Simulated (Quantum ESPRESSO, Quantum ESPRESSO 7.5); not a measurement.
## Si (diamond type): gap and tunnelling decay against the lattice constant

Wanted: energy, gap and decay constants of Si (diamond type) over a range of lattice constants.

Method: plane-wave DFT, PBE, GBRV ultrasoft pseudopotentials, in Quantum ESPRESSO 7.5.

**What experiment says.**

For Si, diamond cubic (unstructured n-type silicon wafer, reference for black silicon, 300 K), “Enhanced near-infrared absorber: two-step fabricated structured black silicon and its device application” (2018, pmc:6179974) gives, by absorptance spectroscopy with Tauc analysis: band gap (indirect optical gap from Tauc plot of Kubelka-Munk function) 1.12 eV [Extrapolated Tauc tangent of Kubelka-Munk function at room temperature; phonon-assisted …].

This is a report of a sequence of runs, with most program output left out.

**1. Set-up**

The structure is cubic, space group Fd-3m (No. 227). The conventional cell has a = 5.142 Å, b = 5.142 Å, c = 5.142 Å, α = 90.00°, β = 90.00°, γ = 90.00°. Nearest to Si lie 4 Si at 2.23 Å.

Structure file:

```cif
data_structure
_symmetry_space_group_name_H-M 'Fd-3m:1'
_symmetry_Int_Tables_number 227
_cell_length_a 5.1420
_cell_length_b 5.1420
_cell_length_c 5.1420
_cell_angle_alpha 90.000
_cell_angle_beta 90.000
_cell_angle_gamma 90.000
_cell_volume 135.96
loop_
_atom_site_label
_atom_site_type_symbol
_atom_site_symmetry_multiplicity
_atom_site_Wyckoff_symbol
_atom_site_fract_x
_atom_site_fract_y
_atom_site_fract_z
_atom_site_occupancy
Si1 Si 8 a 0.00000 0.00000 0.00000 1
```

**2. Ground state, a = 5.142 Å**

pwcond needs a cell whose third axis lies along the current and stands perpendicular to the other two.

a0.scf.in reads:

```
&control
  prefix = 'a0.scf'
  outdir = './out'
  pseudo_dir = './pseudo'
  calculation = 'scf'
  tprnfor = .true.
/
&system
  ibrav = 0
  nat = 4
  ntyp = 1
  ecutwfc = 40
  ecutrho = 200
  occupations = 'fixed'
  nbnd = 12
/
&electrons
  conv_thr = 1e-09
  mixing_beta = 0.6
  electron_maxstep = 120
/
ATOMIC_SPECIES
  Si  28.0850  si_pbe_v1.uspp.F.UPF
CELL_PARAMETERS angstrom
  3.63594306886123 0.00000000000000 0.00000000000000
  0.00000000000000 3.63594306886123 0.00000000000000
  0.00000000000000 0.00000000000000 5.14200000000000
ATOMIC_POSITIONS crystal
  Si  0.000000000000 0.000000000000 0.000000000000
  Si  0.500000000000 0.000000000000 0.250000000000
  Si  0.500000000000 0.500000000000 0.500000000000
  Si  0.000000000000 0.500000000000 0.750000000000
K_POINTS automatic
  6 6 6 0 0 0
```

Command:

```
> OMP_NUM_THREADS=1 mpirun -n 4 pw.x -nk 4 -in a0.scf.in > a0.scf.out
```

The job ended after 4.2 s (4 MPI ranks of Intel Xeon Platinum 8488C (Sapphire Rapids), shared host; peak memory 0.32 GiB).

Numbers from this step:

* free energy: -521.3804 eV
* valence top, on the run's zero: 8.039 eV
* conduction bottom, on the run's zero: 8.279 eV
* gap by band count: 0.2395 eV

**3. Complex bands with pwcond.x, a = 5.142 Å**

ikind = 0 solves one period of the crystal for all kz, real and complex, at each energy and k across. ewind and epsproj trim the two-dimensional plane-wave basis; nz1 sets the subslabs.

a0.cbs.in reads:

```
&inputcond
  outdir = './out'
  prefixl = 'a0.scf'
  band_file = 'a0.cbs'
  ikind = 0
  ewind = 4.0
  epsproj = 1e-05
  nz1 = 7
  energy0 = 3.5
  denergy = -0.1
/
3
  0.00000000 0.00000000 1.00000000
  0.50000000 0.00000000 1.00000000
  0.50000000 0.50000000 1.00000000
46
```

Command:

```
> OMP_NUM_THREADS=1 mpirun -n 4 pwcond.x -in a0.cbs.in > a0.cbs.out
```

Run time: 71 s. Hardware: 4 MPI ranks; peak memory 0.28 GiB; 4.7 min of CPU time.

Read from the output:

- peak of the smallest κ at the zone centre: 0.09 Å⁻¹

K across = (0, 0) in the cell's reciprocal vectors; values within 0.0025 1/Å of each other count once, columns are sorted by size at each energy, a dash where no further value was kept. Table of Im kz of the slowest decaying states by energy, zero at the highest filled level of the SCF mesh:

```csv
energy (eV),decay 1 (Å⁻¹),decay 2 (Å⁻¹),decay 3 (Å⁻¹)
-1.00,0.552,1.55,1.74
-0.90,0.53,1.54,1.73
-0.80,0.506,1.53,1.72
-0.60,0.455,1.52,1.71
-0.50,0.427,1.51,1.70
-0.40,0.397,1.50,1.69
-0.30,0.364,1.49,1.68
-0.10,0.288,1.47,1.66
0.00,0.004,0.009,0.241
0.10,0.076,0.182,1.45
0.20,0.09,0.105,0.109
0.30,0.126,0.132,1.43
0.50,0.153,0.166,1.41
0.60,0.163,0.18,1.41
0.70,0.171,0.192,1.40
0.80,0.177,0.203,1.39
0.90,0.182,0.212,1.38
1.10,0.187,0.229,1.35
1.20,0.188,0.236,1.34
1.30,0.188,0.242,1.33
1.40,0.187,0.248,1.32
1.60,0.181,0.258,1.30
1.70,0.176,0.262,1.29
1.80,0.171,0.266,1.28
1.90,0.163,0.269,1.27
2.00,0.155,0.271,1.26
2.20,0.133,0.276,1.24
2.30,0.118,0.277,1.23
2.40,0.099,0.278,1.22
2.50,0.073,0.278,1.21
2.60,0.026,0.279,1.20
2.80,0.144,0.278,1.17
2.90,0.176,0.277,1.16
3.00,0.201,0.276,1.15
3.10,0.222,0.274,1.14
3.30,0.255,0.27,1.11
3.40,0.267,1.1,1.34
3.50,0.264,0.28,1.09
```

K across = (1/2, 0) in the cell's reciprocal vectors; values within 0.0025 1/Å of each other count once, columns are sorted by size at each energy, a dash where no further value was kept. Im kz of the slowest decaying states against energy, zero at the highest filled level of the SCF mesh:

```csv
energy (eV),decay 1 (Å⁻¹),decay 2 (Å⁻¹),decay 3 (Å⁻¹)
-1.00,0.118,0.397,0.989
-0.80,0.144,0.449,0.962
-0.60,0.162,0.48,0.934
-0.40,0.176,0.499,0.906
-0.10,0.19,0.513,0.861
0.00,0.194,0.515,0.845
0.10,0.196,0.516,0.83
0.30,0.199,0.514,0.797
0.50,0.2,0.509,0.763
0.70,0.198,0.501,0.728
0.90,0.193,0.491,0.69
1.10,0.185,0.478,0.65
1.40,0.167,0.453,0.583
1.60,0.149,0.434,0.533
1.80,0.123,0.411,0.476
2.00,0.079,0.386,0.409
2.20,0.322,0.357,1.66
2.40,0.178,0.324,1.64
2.60,0.285,1.62,2.37
2.90,0.127,0.208,1.60
3.10,0.118,0.13,1.58
3.30,0.17,1.56,2.32
3.50,0.25,1.54,2.31
```

K across = (1/2, 1/2) in the cell's reciprocal vectors; values within 0.0025 1/Å of each other count once, columns are sorted by size at each energy, a dash where no further value was kept. Im kz of the slowest decaying states against energy, zero at the highest filled level of the SCF mesh:

```csv
energy (eV),decay 1 (Å⁻¹),decay 2 (Å⁻¹)
-1.00,0.22,2.11
-0.80,0.209,2.09
-0.60,0.195,2.08
-0.40,0.178,2.07
-0.10,0.142,2.05
0.00,0.126,2.04
0.10,0.107,2.03
0.30,0.044,2.02
0.50,2.00,-
0.70,1.99,-
0.90,1.98,-
1.10,1.96,-
1.40,1.94,-
1.60,1.93,-
1.80,1.91,-
2.00,1.90,-
2.20,1.88,-
2.40,1.87,-
2.60,1.85,-
2.90,1.82,1.83
3.10,1.80,1.82
3.30,1.78,1.81
3.50,1.77,1.79
```

**4. Self-consistent run, a = 5.224 Å**

a1.scf.in, as its differences from the input of step 2:

```diff
@@ -1,3 +1,3 @@
 &control
-  prefix = 'a0.scf'
+  prefix = 'a1.scf'
   outdir = './out'
@@ -24,5 +24,5 @@
 CELL_PARAMETERS angstrom
-  3.63594306886123 0.00000000000000 0.00000000000000
-  0.00000000000000 3.63594306886123 0.00000000000000
-  0.00000000000000 0.00000000000000 5.14200000000000
+  3.69392582491852 0.00000000000000 0.00000000000000
+  0.00000000000000 3.69392582491852 0.00000000000000
+  0.00000000000000 0.00000000000000 5.22400000000000
 ATOMIC_POSITIONS crystal
```

Command:

```
> OMP_NUM_THREADS=1 mpirun -n 4 pw.x -nk 4 -in a1.scf.in > a1.scf.out
```

It took 4.6 s on 4 MPI ranks; peak memory 0.32 GiB; 17 s of CPU time.

Numbers from this step:

| Property | Result |
| --- | --- |
| free energy | -521.7935 eV |
| valence top, on the run's zero | 7.477 eV |
| conduction bottom, on the run's zero | 7.823 eV |
| gap by band count | 0.3462 eV |

**5. Complex bands with pwcond.x, a = 5.224 Å**

a1.cbs.in, as its differences from the input of step 3:

```diff
@@ -2,4 +2,4 @@
   outdir = './out'
-  prefixl = 'a0.scf'
-  band_file = 'a0.cbs'
+  prefixl = 'a1.scf'
+  band_file = 'a1.cbs'
   ikind = 0
```

Command:

```
> OMP_NUM_THREADS=1 mpirun -n 4 pwcond.x -in a1.cbs.in > a1.cbs.out
```

Wall time 67 s (4 MPI ranks); peak memory 0.28 GiB; 4.5 min of CPU time.

This step gave:

- peak of the smallest κ at the zone centre: 0.104 Å⁻¹

**6. SCF with pw.x, a = 5.306 Å**

a2.scf.in, as its differences from the input of step 4:

```diff
@@ -1,3 +1,3 @@
 &control
-  prefix = 'a1.scf'
+  prefix = 'a2.scf'
   outdir = './out'
@@ -24,5 +24,5 @@
 CELL_PARAMETERS angstrom
-  3.69392582491852 0.00000000000000 0.00000000000000
-  0.00000000000000 3.69392582491852 0.00000000000000
-  0.00000000000000 0.00000000000000 5.22400000000000
+  3.75190858097582 0.00000000000000 0.00000000000000
+  0.00000000000000 3.75190858097582 0.00000000000000
+  0.00000000000000 0.00000000000000 5.30600000000000
 ATOMIC_POSITIONS crystal
```

Command:

```
> OMP_NUM_THREADS=1 mpirun -n 4 pw.x -nk 4 -in a2.scf.in > a2.scf.out
```

Elapsed: 4.4 s, on 4 MPI ranks; peak memory 0.33 GiB.

This step gave:

* free energy: -522.0672 eV
* valence top, on the run's zero: 6.946 eV
* conduction bottom, on the run's zero: 7.390 eV
* gap by band count: 0.4441 eV

The run needed 7 iterations to bring the estimated error under 1e-09 Ry.

**7. Complex band structure, a = 5.306 Å**

a2.cbs.in, as its differences from the input of step 5:

```diff
@@ -2,4 +2,4 @@
   outdir = './out'
-  prefixl = 'a1.scf'
-  band_file = 'a1.cbs'
+  prefixl = 'a2.scf'
+  band_file = 'a2.cbs'
   ikind = 0
```

Command:

```
> OMP_NUM_THREADS=1 mpirun -n 4 pwcond.x -in a2.cbs.in > a2.cbs.out
```

The job ended after 81 s (4 MPI ranks; peak memory 0.28 GiB; 5.4 min of CPU time).

This step gave:

* peak of the smallest κ at the zone centre: 0.12 Å⁻¹
* energy of the peak at the zone centre: 0.3 eV

**8. SCF with pw.x, a = 5.388 Å**

a3.scf.in, as its differences from the input of step 6:

```diff
@@ -1,3 +1,3 @@
 &control
-  prefix = 'a2.scf'
+  prefix = 'a3.scf'
   outdir = './out'
@@ -24,5 +24,5 @@
 CELL_PARAMETERS angstrom
-  3.75190858097582 0.00000000000000 0.00000000000000
-  0.00000000000000 3.75190858097582 0.00000000000000
-  0.00000000000000 0.00000000000000 5.30600000000000
+  3.80989133703312 0.00000000000000 0.00000000000000
+  0.00000000000000 3.80989133703312 0.00000000000000
+  0.00000000000000 0.00000000000000 5.38800000000000
 ATOMIC_POSITIONS crystal
```

Command:

```
> OMP_NUM_THREADS=1 mpirun -n 4 pw.x -nk 4 -in a3.scf.in > a3.scf.out
```

Wall time 4.6 s (4 MPI ranks); peak memory 0.34 GiB; 18 s of CPU time.

Numbers from this step:

```
free energy                          : -522.2191 eV
valence top, on the run's zero       : 6.445 eV
conduction bottom, on the run's zero : 6.978 eV
gap by band count                    : 0.5337 eV
```

**9. Complex bands with pwcond.x, a = 5.388 Å**

a3.cbs.in, as its differences from the input of step 7:

```diff
@@ -2,4 +2,4 @@
   outdir = './out'
-  prefixl = 'a2.scf'
-  band_file = 'a2.cbs'
+  prefixl = 'a3.scf'
+  band_file = 'a3.cbs'
   ikind = 0
```

Command:

```
> OMP_NUM_THREADS=1 mpirun -n 4 pwcond.x -in a3.cbs.in > a3.cbs.out
```

The job ended after 1.9 min (4 MPI ranks; peak memory 0.33 GiB; 7.5 min of CPU time).

Numbers from this step:

```
peak of the smallest κ at the zone centre : 0.129 Å⁻¹
energy of the peak at the zone centre     : 0.4 eV
```

**10. Self-consistent run, a = 5.47 Å**

a4.scf.in, as its differences from the input of step 8:

```diff
@@ -1,3 +1,3 @@
 &control
-  prefix = 'a3.scf'
+  prefix = 'a4.scf'
   outdir = './out'
@@ -24,5 +24,5 @@
 CELL_PARAMETERS angstrom
-  3.80989133703312 0.00000000000000 0.00000000000000
-  0.00000000000000 3.80989133703312 0.00000000000000
-  0.00000000000000 0.00000000000000 5.38800000000000
+  3.86787409309041 0.00000000000000 0.00000000000000
+  0.00000000000000 3.86787409309041 0.00000000000000
+  0.00000000000000 0.00000000000000 5.47000000000000
 ATOMIC_POSITIONS crystal
```

Command:

```
> OMP_NUM_THREADS=1 mpirun -n 4 pw.x -nk 4 -in a4.scf.in > a4.scf.out
```

Elapsed: 5.2 s, on 4 MPI ranks; peak memory 0.34 GiB.

Read from the output:

* free energy: -522.2652 eV
* valence top, on the run's zero: 5.971 eV
* conduction bottom, on the run's zero: 6.586 eV
* gap by band count: 0.6151 eV

**11. Complex bands with pwcond.x, a = 5.47 Å**

a4.cbs.in, as its differences from the input of step 9:

```diff
@@ -2,4 +2,4 @@
   outdir = './out'
-  prefixl = 'a3.scf'
-  band_file = 'a3.cbs'
+  prefixl = 'a4.scf'
+  band_file = 'a4.cbs'
   ikind = 0
```

Command:

```
> OMP_NUM_THREADS=1 mpirun -n 4 pwcond.x -in a4.cbs.in > a4.cbs.out
```

The job ended after 87 s (4 MPI ranks; peak memory 0.29 GiB).

Read from the output:

| Property | Result |
| --- | --- |
| peak of the smallest κ at the zone centre | 0.132 Å⁻¹ |
| energy of the peak at the zone centre | 0.5 eV |

K across = (0, 0) in the cell's reciprocal vectors; values within 0.0025 1/Å of each other count once, columns are sorted by size at each energy, a dash where no further value was kept. Im kz of the slowest decaying states against energy, zero at the highest filled level of the SCF mesh:

```csv
energy (eV),decay 1 (Å⁻¹),decay 2 (Å⁻¹),decay 3 (Å⁻¹)
-1.00,0.628,1.55,1.66
-0.90,0.608,1.54,1.65
-0.80,0.588,1.53,1.64
-0.60,0.546,1.51,1.62
-0.50,0.523,1.50,1.61
-0.40,0.5,1.49,1.60
-0.30,0.475,1.48,1.60
-0.10,0.42,1.47,1.58
0.00,0.005,0.39,-
0.10,0.064,0.082,0.357
0.20,0.088,0.113,0.321
0.30,0.106,0.134,0.28
0.50,0.132,0.163,0.17
0.60,0.061,0.141,0.174
0.70,0.15,0.182,1.39
0.80,0.156,0.188,1.38
0.90,0.162,0.192,1.37
1.10,0.171,0.197,1.35
1.20,0.174,0.198,1.34
1.30,0.176,0.197,1.33
1.40,0.178,0.196,1.32
1.60,0.178,0.188,1.30
1.70,0.178,0.183,1.29
1.80,0.176,1.27,1.41
1.90,0.168,0.174,1.26
2.00,0.158,0.171,1.25
2.20,0.132,0.163,1.23
2.30,0.114,0.157,1.22
2.40,0.09,0.151,1.21
2.50,0.055,0.143,1.20
2.60,0.073,0.133,1.19
2.80,0.108,0.165,1.16
2.90,0.091,0.193,1.15
3.00,0.068,0.215,1.14
3.10,0.025,0.233,1.13
3.30,0.263,1.10,1.27
3.40,0.274,1.09,1.26
3.50,0.285,1.08,1.25
```

**12. Self-consistent run, a = 5.552 Å**

a5.scf.in, as its differences from the input of step 10:

```diff
@@ -1,3 +1,3 @@
 &control
-  prefix = 'a4.scf'
+  prefix = 'a5.scf'
   outdir = './out'
@@ -24,5 +24,5 @@
 CELL_PARAMETERS angstrom
-  3.86787409309041 0.00000000000000 0.00000000000000
-  0.00000000000000 3.86787409309041 0.00000000000000
-  0.00000000000000 0.00000000000000 5.47000000000000
+  3.92585684914771 0.00000000000000 0.00000000000000
+  0.00000000000000 3.92585684914771 0.00000000000000
+  0.00000000000000 0.00000000000000 5.55200000000000
 ATOMIC_POSITIONS crystal
```

Command:

```
> OMP_NUM_THREADS=1 mpirun -n 4 pw.x -nk 4 -in a5.scf.in > a5.scf.out
```

The job ended after 5.3 s (4 MPI ranks; peak memory 0.35 GiB; 20 s of CPU time).

This step gave:

| Quantity | Value |
| --- | --- |
| free energy | -522.2197 eV |
| valence top, on the run's zero | 5.523 eV |
| conduction bottom, on the run's zero | 6.212 eV |
| gap by band count | 0.6888 eV |

**13. Complex bands with pwcond.x, a = 5.552 Å**

a5.cbs.in, as its differences from the input of step 11:

```diff
@@ -2,4 +2,4 @@
   outdir = './out'
-  prefixl = 'a4.scf'
-  band_file = 'a4.cbs'
+  prefixl = 'a5.scf'
+  band_file = 'a5.cbs'
   ikind = 0
```

Command:

```
> OMP_NUM_THREADS=1 mpirun -n 4 pwcond.x -in a5.cbs.in > a5.cbs.out
```

Wall time 90 s (4 MPI ranks); peak memory 0.29 GiB.

This step gave:

- peak of the smallest κ at the zone centre: 0.129 Å⁻¹
- energy of the peak at the zone centre: 0.6 eV

**14. SCF with pw.x, a = 5.634 Å**

a6.scf.in, as its differences from the input of step 12:

```diff
@@ -1,3 +1,3 @@
 &control
-  prefix = 'a5.scf'
+  prefix = 'a6.scf'
   outdir = './out'
@@ -24,5 +24,5 @@
 CELL_PARAMETERS angstrom
-  3.92585684914771 0.00000000000000 0.00000000000000
-  0.00000000000000 3.92585684914771 0.00000000000000
-  0.00000000000000 0.00000000000000 5.55200000000000
+  3.98383960520501 0.00000000000000 0.00000000000000
+  0.00000000000000 3.98383960520501 0.00000000000000
+  0.00000000000000 0.00000000000000 5.63400000000000
 ATOMIC_POSITIONS crystal
```

Command:

```
> OMP_NUM_THREADS=1 mpirun -n 4 pw.x -nk 4 -in a6.scf.in > a6.scf.out
```

The job ended after 5.5 s (4 MPI ranks; peak memory 0.35 GiB; 21 s of CPU time).

Read from the output:

```
free energy                          : -522.0956 eV
valence top, on the run's zero       : 5.100 eV
conduction bottom, on the run's zero : 5.855 eV
gap by band count                    : 0.7552 eV
```

**15. Complex bands with pwcond.x, a = 5.634 Å**

a6.cbs.in, as its differences from the input of step 13:

```diff
@@ -2,4 +2,4 @@
   outdir = './out'
-  prefixl = 'a5.scf'
-  band_file = 'a5.cbs'
+  prefixl = 'a6.scf'
+  band_file = 'a6.cbs'
   ikind = 0
```

Command:

```
> OMP_NUM_THREADS=1 mpirun -n 4 pwcond.x -in a6.cbs.in > a6.cbs.out
```

It took 92 s on 4 MPI ranks; peak memory 0.3 GiB.

Numbers from this step:

```
peak of the smallest κ at the zone centre : 0.118 Å⁻¹
energy of the peak at the zone centre     : 0.7 eV
```

(Part 1 of 2 ends here.)

[Logs are printed without paths, hosts, clocks, repeated set-up lines and the standing remarks that a program may print on its own settings, such as how far it seeks lower states.]

[Hosts, paths, dates, database ids (printed as entryN), source tags and the programs' standing remarks are cut or masked in the printed files.]

[Maps of the electrostatic potential energy from the unnamed code leave out the sawtooth potential of an applied field or a dipole correction, so their vacuum need not be flat; planar profiles and work functions include it.]
